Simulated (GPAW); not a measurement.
# Near-edge structure at the O K edge of IrO2 (P4_2/mnm), part 4 of 4

Aim: the dependence of the O K near-edge features of IrO2 (P4_2/mnm) on volume.

GPAW 26.7.0; X-ray absorption from dipole matrix elements to empty bands, plane-wave PAW PBE.

So far. Step 10 (Spectrum with XCH, O atom 3): The scaled spectrum changes by 8 % r.m.s. The highest intensity below 16 eV goes from 2.8 eV (2.84) to 2.7 eV (2.85).

## 12. Spectrum with XCH, O atom 3

Shorter bonds are expected to push antibonding states and scattering resonances up, and longer ones down; the cell is scaled to test that.

Changed against the first core-hole run: volume scale from 1 to 1.06.

xas.py

```python
import numpy as np
from ase import Atoms
from ase.parallel import parprint, paropen
from gpaw import GPAW, PW, FermiDirac, Mixer, MixerDif, setup_paths
from gpaw.test import gen
setup_paths.insert(0, '.')
gen('O', name='fch1s', xcname='PBE', corehole=(1, 0, 1), write_xml=True)
from gpaw.mpi import world
world.barrier()

atoms = Atoms('Ir4O8',
    cell=[[4.59345773, 0, 3.22054906],
     [0, 4.59345773, 3.22054906],
     [-4.59345773, 0, 3.22054906]],
    scaled_positions=[[0.25, 0.5, 0.75],
     [0.75, 0.5, 0.25],
     [0, 0, 0],
     [0.5, 0, 0.5],
     [0.5577, 0.1923, 0.75],
     [0.0577, 0.1923, 0.25],
     [0, 0.6923, 0.3077],
     [0.5, 0.6923, 0.8077],
     [0.9423, 0.8077, 0.75],
     [0.4423, 0.8077, 0.25],
     [0, 0.3077, 0.6923],
     [0.5, 0.3077, 0.1923]],
    pbc=True)
atoms.calc = calc = GPAW(legacy_gpaw=True, mode=PW(500, force_complex_dtype=True), xc='PBE', setups={4: 'fch1s'},
    kpts={'size': (5, 5, 5), 'gamma': True}, occupations=FermiDirac(0.1),
    charge=-1, mixer=Mixer(0.1, 5, 50), maxiter=150,
    convergence={'density': 0.0001, 'eigenstates': 1e-6}, txt='scf.txt')
energy = atoms.get_potential_energy() + calc.get_reference_energy()
ef = calc.get_fermi_level()
out = dict(energy=energy, fermi=ef, forces=atoms.get_forces().tolist())
parprint(f'all-electron energy {energy:.4f} eV, Fermi level {ef:.4f} eV')
ev = np.array([[calc.get_eigenvalues(k, s) for k in range(len(calc.get_ibz_k_points()))] for s in range(calc.get_number_of_spins())])
out['homo'], out['lumo'], out['counts'] = ev[ev < ef].max(), ev[ev > ef].min(), sorted(set((ev < ef).sum((0, 2)).tolist()))
out['filled'] = (ev[:, 0] < ef).sum(1).tolist()

from ase.units import Ha
from gpaw.xas import dipole_matrix_elements
nb = int(calc.get_number_of_electrons() / 2) + 104
top, nb = nb, nb + 8 + nb // 12
nscf = calc.fixed_density(kpts={'size': (7, 7, 7), 'gamma': True}, nbands=nb,
    convergence={'bands': top, 'eigenstates': 5e-3}, maxiter=60, txt='nscf.txt')
cell = atoms.cell.array
ops = [cell.T @ U.T @ np.linalg.inv(cell.T) for U in nscf.wfs.kd.symmetry.op_scc]
E = np.arange(-6, 34, 0.1)
fwhm = np.interp(E, [4, 25], [0.9, 3.5])
Y, X, zero, highest = 0, 0, 1e9, 1e9
for spin in range(nscf.get_number_of_spins()):
    wfs = nscf.wfs
    mine = wfs.bd.get_slice()  # this rank's bands
    A = dipole_matrix_elements(wfs.setups[4])
    eps = np.zeros((wfs.kd.nibzkpts, nb))
    d = np.zeros((3, A.shape[1], wfs.kd.nibzkpts, nb), complex)
    for kpt in wfs.kpt_u:
        if kpt.s == spin and 4 in kpt.P_ani:
            eps[kpt.k, mine] = kpt.eps_n * Ha
            d[:, :, kpt.k, mine] = (kpt.weight * wfs.nspins / 2) ** 0.5 * np.inner(A, kpt.P_ani[4])
    world.sum(eps)
    world.sum(d)
    T = np.einsum('amkn,bmkn->abkn', d, d.conj()).real
    T = sum(np.einsum('ai,ijkn,bj->abkn', R, T, R) for R in ops) / len(ops)
    empty = eps > ef
    zero, highest = min(zero, eps[empty].min()), min(highest, eps[:, top - 1].min())
    lines = [(eps, T, empty)] if spin == 0 else lines + [(eps, T, empty)]
for eps, T, empty in lines:
    f = np.einsum('aakn->akn', T).reshape(3, -1)
    x = eps.ravel() - zero
    w = np.interp(x, E, fwhm) / 2.35482
    g = np.exp(-0.5 * ((E[:, None] - x) / w) ** 2) / (w * (2 * np.pi) ** 0.5)
    Y = Y + (f * empty.ravel()) @ g.T
    X = X + (f * ~empty.ravel()) @ g.T
out.update(E=E.round(2).tolist(), xas=Y.tolist(), xes=X.tolist(), zero=zero, valid=highest - zero, nk=len(eps), nb=nb)
for i in range(0, len(E), 10):
    parprint(f'{E[i]:7.2f}', *(f'{v:10.3e}' for v in Y[:, i]))
import json
with paropen('out.json', 'w') as f:
    json.dump(out, f)
```

The run is started by

```sh
> OMP_NUM_THREADS=1 mpirun -n 4 gpaw python xas.py
```

Numbers of over 12 decimals in the logs are rounded to 6 here.

The program printed:

```text
Input parameters:
  charge: -1
  convergence: {density: 0.0001,
                eigenstates: 1e-06}
  kpts: {gamma: True,
         size: (5, 5, 5)}
  maxiter: 150
  mixer: {backend: pulay,
          beta: 0.1,
          method: separate,
          nmaxold: 5,
          weight: 50}
  mode: {ecut: 500.0,
         force_complex_dtype: True,
         name: pw}
  occupations: {fixmagmom: False,
[...]
*p    :    -0.062351
*d    :     0.000000
--------------------------------

Diagonalizing with gridspacing h=0.050

state   all-electron     PAW
-------------------------------
2s:      -1.608483    -1.609927
2p:      -1.062351    -1.068630
*d:                   -0.061610
*f:                   -0.013338
-------------------------------
all-electron energy -1953813.0606 eV, Fermi level 8.0932 eV
[...]
32.00  5.578e-05  5.578e-05  7.274e-05
  33.00  6.686e-05  6.686e-05  6.572e-05
[key lines of the parts left out:]
Converged after 16 iterations.
Dipole moment: (-0.153535, -0.158517, 0.006453) |e|*Ang
Free energy:   -101.743710
Fermi level: 8.09322
```

The job ended after 6.7 min (4 MPI ranks of Arm Neoverse V1, shared host; peak memory 0.75 GiB; 27 min of CPU time).

| E (eV) | first run | this run |
| --- | --- | --- |
| -2.0 | 0.00 | 0.00 |
| -1.0 | 0.00 | 0.00 |
| 0.0 | 0.19 | 0.22 |
| 1.0 | 0.82 | 1.22 |
| 2.0 | 2.02 | 2.28 |
| 3.0 | 2.73 | 2.34 |
| 4.0 | 0.90 | 0.54 |
| 5.0 | 0.25 | 0.18 |
| 6.0 | 0.26 | 0.33 |
| 7.0 | 0.63 | 0.80 |
| 8.0 | 1.39 | 1.59 |
| 9.0 | 1.82 | 1.81 |
| 10.0 | 1.53 | 1.40 |
| 11.0 | 1.25 | 1.05 |
| 12.0 | 1.15 | 1.17 |
| 13.0 | 1.22 | 1.24 |
| 14.0 | 1.02 | 0.97 |
| 15.0 | 0.72 | 0.69 |
| 16.0 | 0.54 | 0.53 |
| 17.0 | 0.46 | 0.45 |
| 18.0 | 0.42 | 0.42 |
| 19.0 | 0.43 | 0.46 |
| 20.0 | 0.52 | 0.57 |
| 21.0 | 0.63 | 0.68 |
| 22.0 | 0.69 | 0.70 |
| 23.0 | 0.67 | 0.67 |
| 24.0 | 0.66 | 0.68 |
| 25.0 | 0.69 | 0.73 |
| 26.0 | 0.72 | 0.75 |
| 27.0 | 0.72 | 0.75 |
| 28.0 | 0.71 | 0.76 |
| 29.0 | 0.73 | 0.80 |
| 30.0 | 0.78 | 0.87 |
| 31.0 | 0.86 | 0.96 |
| 32.0 | 0.95 | 1.04 |

The scaled spectrum changes by 15 % r.m.s. A shift of -0.2 eV leaves 5 %. The highest intensity below 16 eV goes from 2.8 eV (2.84) to 2.6 eV (2.86).

The photon energy of the zero moves by -0.25 eV.

## 13. The volumes side by side

| volume | nearest distance (Å) | shift of the zero (eV) | maximum 1 (eV above own zero) | maximum 2 (eV above own zero) |
| --- | --- | --- | --- | --- |
| 0.94 | 1.920 | +0.26 | 3.1 | 9.1 |
| 0.97 | 1.941 | +0.13 | 2.9 | 9.0 |
| 1 | 1.960 | +0.00 | 2.8 | 8.9 |
| 1.03 | 1.980 | -0.13 | 2.7 | 8.8 |
| 1.06 | 1.999 | -0.25 | 2.6 | 8.7 |

The curves, each shifted by its zero's change so that they share one photon-energy axis, counted from the zero at V × 1:

| E (eV) | V × 0.94 | V × 0.97 | V × 1 | V × 1.03 | V × 1.06 |
| --- | --- | --- | --- | --- | --- |
| -2.0 | 0.00 | 0.00 | 0.00 | 0.00 | 0.00 |
| -1.0 | 0.00 | 0.00 | 0.00 | 0.01 | 0.01 |
| 0.0 | 0.10 | 0.14 | 0.19 | 0.26 | 0.36 |
| 1.0 | 0.29 | 0.48 | 0.82 | 1.22 | 1.56 |
| 2.0 | 1.46 | 1.78 | 2.02 | 2.30 | 2.62 |
| 3.0 | 2.55 | 2.81 | 2.73 | 2.31 | 1.77 |
| 4.0 | 1.97 | 1.41 | 0.90 | 0.56 | 0.38 |
| 5.0 | 0.51 | 0.34 | 0.25 | 0.20 | 0.19 |
| 6.0 | 0.24 | 0.23 | 0.26 | 0.33 | 0.42 |
| 7.0 | 0.39 | 0.50 | 0.63 | 0.79 | 0.98 |
| 8.0 | 0.97 | 1.17 | 1.39 | 1.59 | 1.74 |
| 9.0 | 1.67 | 1.77 | 1.82 | 1.81 | 1.73 |
| 10.0 | 1.60 | 1.59 | 1.53 | 1.43 | 1.29 |
| 11.0 | 1.46 | 1.38 | 1.25 | 1.12 | 1.04 |
| 12.0 | 1.31 | 1.20 | 1.15 | 1.17 | 1.23 |
| 13.0 | 1.19 | 1.20 | 1.22 | 1.22 | 1.19 |
| 14.0 | 1.11 | 1.07 | 1.02 | 0.95 | 0.89 |
| 15.0 | 0.87 | 0.79 | 0.72 | 0.67 | 0.63 |
| 16.0 | 0.60 | 0.56 | 0.54 | 0.52 | 0.50 |
| 17.0 | 0.48 | 0.47 | 0.46 | 0.45 | 0.44 |
| 18.0 | 0.43 | 0.43 | 0.42 | 0.42 | 0.42 |
| 19.0 | 0.42 | 0.42 | 0.43 | 0.45 | 0.48 |
| 20.0 | 0.45 | 0.48 | 0.52 | 0.56 | 0.60 |
| 21.0 | 0.55 | 0.59 | 0.63 | 0.67 | 0.69 |
| 22.0 | 0.64 | 0.67 | 0.69 | 0.70 | 0.70 |
| 23.0 | 0.67 | 0.68 | 0.67 | 0.67 | 0.67 |
| 24.0 | 0.65 | 0.65 | 0.66 | 0.67 | 0.69 |
| 25.0 | 0.64 | 0.66 | 0.69 | 0.71 | 0.74 |
| 26.0 | 0.68 | 0.70 | 0.72 | 0.74 | 0.75 |
| 27.0 | 0.71 | 0.72 | 0.72 | 0.73 | 0.75 |
| 28.0 | 0.70 | 0.70 | 0.71 | 0.73 | 0.76 |
| 29.0 | 0.68 | 0.70 | 0.73 | 0.77 | 0.81 |
| 30.0 | 0.69 | 0.73 | 0.78 | 0.84 | 0.89 |
| 31.0 | 0.74 | 0.80 | 0.86 | 0.92 | 0.98 |
| 32.0 | 0.82 | 0.89 | 0.95 | 1.01 | 1.07 |

## 14. What came out

```yaml
absorber_and_edge: O K, atom 3 of the ground-state input (counted from 1)
surroundings: 1 Ir at 1.96 Å and 2 Ir at 2.00 Å (distorted trigonal planar, site symmetry m2m)
highest_intensity_below_16_ev: 2.8 eV above the zero, height 2.84
photon_energy_of_the_zero_with_the_added_terms: 529.8 eV (raw 538.7 eV; uncertain by a few eV)
```

**Reading.** From V × 0.94 to V × 1.06 the nearest distance grows by 0.078 Å and the zero moves by -0.51 eV. Above their own zero, the maxima move from 3.1 to 2.6 eV and from 9.1 to 8.7 eV. The O K edge of atom 3, with 1 Ir at 1.96 Å and 2 Ir at 2.00 Å (distorted trigonal planar, site symmetry m2m), has its highest intensity of the first 16 eV at 2.8 eV above the zero, near 533 eV in photon energy (uncertain by a few eV), 2.8 times the mean level of the first 20 eV (Gaussian full width 0.9 eV up to 4 eV, rising linearly to 3.5 eV at 25 eV). At the O K edge of atom 3 polarisation matters most near 2.7 eV, where the curves differ by 2.5 on this scale. The unit cell's mesh shows no gap over 0.35 eV. That is right for a metallic compound; for a small-gap or correlated insulator it would be the fault of the functional or of the assumed magnetic order, and the hole would be screened too well. The holes are only 5.5 Å apart, so the shape is probably not converged with cell size; no larger cell was run here. The structure is a published determination, not relaxed.

[Banner, clock and machine lines of the logs are left out without a mark of their own.]

[Logs are printed without paths, hosts, clocks, repeated set-up lines and the standing remarks that a program may print on its own settings, such as how far it seeks lower states.]

[Hosts, paths, dates, database ids (printed as entryN), source tags and the programs' standing remarks are cut or masked in the printed files.]

[Lists of maxima count a maximum above −3 eV only where it reaches 4 % of the highest in the window and stands out from its surroundings by 2 % of it (1.5 % where it reaches 55 %); shoulders and weaker maxima are passed over, and of the rest the first, up to two pre-edge ones and the few strongest are named.]
